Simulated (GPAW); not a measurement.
Computed Ag L₃ edges (GPAW, LDA, full core hole (charged cell), supercells with 7.4 to 7.9 Å between holes, Gaussian full width 2.4 eV up to 4 eV, rising linearly to 3.5 eV at 25 eV) of these absorbers are given in random order:
A. AgI (Fm-3m): 6 I at 3.03 Å (octahedral, site symmetry m-3m)
B. AgI (F-43m): 4 I at 2.80 Å (tetrahedral, site symmetry -43m)

Energy from each zero; mean of 1 over the first 20 eV.

| E (eV) | spectrum 1 | spectrum 2 |
| --- | --- | --- |
| -2.0 | 0.00 | 0.01 |
| -1.4 | 0.01 | 0.02 |
| -0.8 | 0.02 | 0.04 |
| -0.2 | 0.06 | 0.07 |
| 0.4 | 0.13 | 0.12 |
| 1.0 | 0.22 | 0.18 |
| 1.6 | 0.33 | 0.26 |
| 2.2 | 0.44 | 0.31 |
| 2.8 | 0.55 | 0.31 |
| 3.4 | 0.64 | 0.29 |
| 4.0 | 0.70 | 0.33 |
| 4.6 | 0.73 | 0.48 |
| 5.2 | 0.74 | 0.70 |
| 5.8 | 0.76 | 0.89 |
| 6.4 | 0.79 | 0.97 |
| 7.0 | 0.84 | 0.94 |
| 7.6 | 0.90 | 0.88 |
| 8.2 | 0.95 | 0.86 |
| 8.8 | 1.03 | 0.89 |
| 9.4 | 1.12 | 0.96 |
| 10.0 | 1.21 | 1.03 |
| 10.6 | 1.24 | 1.10 |
| 11.2 | 1.22 | 1.17 |
| 11.8 | 1.16 | 1.28 |
| 12.4 | 1.10 | 1.44 |
| 13.0 | 1.06 | 1.57 |
| 13.6 | 1.06 | 1.61 |
| 14.2 | 1.09 | 1.54 |
| 14.8 | 1.15 | 1.45 |
| 15.4 | 1.24 | 1.39 |
| 16.0 | 1.38 | 1.37 |
| 16.6 | 1.52 | 1.36 |
| 17.2 | 1.63 | 1.35 |
| 17.8 | 1.65 | 1.36 |
| 18.4 | 1.58 | 1.42 |
| 19.0 | 1.47 | 1.52 |
| 19.6 | 1.36 | 1.66 |
| 20.2 | 1.33 | 1.79 |
| 20.8 | 1.36 | 1.85 |
| 21.4 | 1.43 | 1.84 |
| 22.0 | 1.49 | 1.78 |
| 22.6 | 1.49 | 1.70 |
| 23.2 | 1.44 | 1.63 |
| 23.8 | 1.36 | 1.58 |
| 24.4 | 1.30 | 1.55 |
| 25.0 | 1.28 | 1.54 |
| 25.6 | 1.29 | 1.53 |
| 26.2 | 1.31 | 1.50 |
| 26.8 | 1.32 | 1.43 |
| 27.4 | 1.31 | 1.36 |
| 28.0 | 1.28 | 1.28 |
| 28.6 | 1.22 | 1.23 |
| 29.2 | 1.18 | 1.20 |
| 29.8 | 1.15 | 1.20 |
| 30.4 | 1.15 | 1.22 |
| 31.0 | 1.19 | 1.25 |
| 31.6 | 1.25 | 1.28 |

The database entry behind the starting cell differs from later determinations by our own check (about 0.3 % short), so it need not match the best structure at ambient conditions.

**Question.** Which spectrum belongs to which crystal?

Spectrum 1 is B (maxima 10.6 eV (1.24), 17.6 eV (1.66) and 22.4 eV (1.49) above its zero). Spectrum 2 is A (maxima 6.6 eV (0.97), 13.6 eV (1.61) and 21.0 eV (1.86) above its zero). After the best relative shift (up to 4 eV allowed) the shapes differ by 19 % r.m.s. (of the curve's own r.m.s. level). Between 0 and 30 eV on the axis shown, they part most near 13.4 eV, where AgI (Fm-3m) is higher by 0.6. The computed edges of the forms differ. How much of a difference is left by the finite cells wasn't tested for these crystals.

Only the L₃ part is meant: spin–orbit coupling of the core level isn't computed and the L₂ copy isn't added. The script folds with a Gaussian, whereas the core hole's own line is a Lorentzian, so the onset is too steep and the first peak too high. Lifetime broadening is put in by hand, and intensities beyond about 20 eV depend on it. Meshes are coarse enough for small ripples in AgI (Fm-3m) and AgI (F-43m). The structures are entries of the Crystallography Open Database, used as given.

Wall times in the study that this comes from, which may hold more runs than are used here (GPAW, LDA, AgI, cutoff 430 eV), all on 4 MPI ranks of Arm Neoverse V2, shared host:

| run | atoms | k-mesh | spectrum's k-mesh | empty bands | core hole | runs | wall time |
| --- | --- | --- | --- | --- | --- | --- | --- |
| SCF | 2 | 7×7×7 | – | – | – | 2 | 5.5 to 6.4 s each |
| SCF | 12 | 2×2×2 | – | – | – | 2 | 23 to 31 s each |
| core-level spectrum | 12 | 2×2×2 | 2×2×2 | 244 | FCH | 1 | 3.6 min |
| core-level spectrum | 12 | 2×2×2 | 2×2×2 | 202 | FCH | 1 | 2.5 min |

[Hosts, paths, dates, database ids (printed as entryN), source tags and the programs' standing remarks are cut or masked in the printed files.]
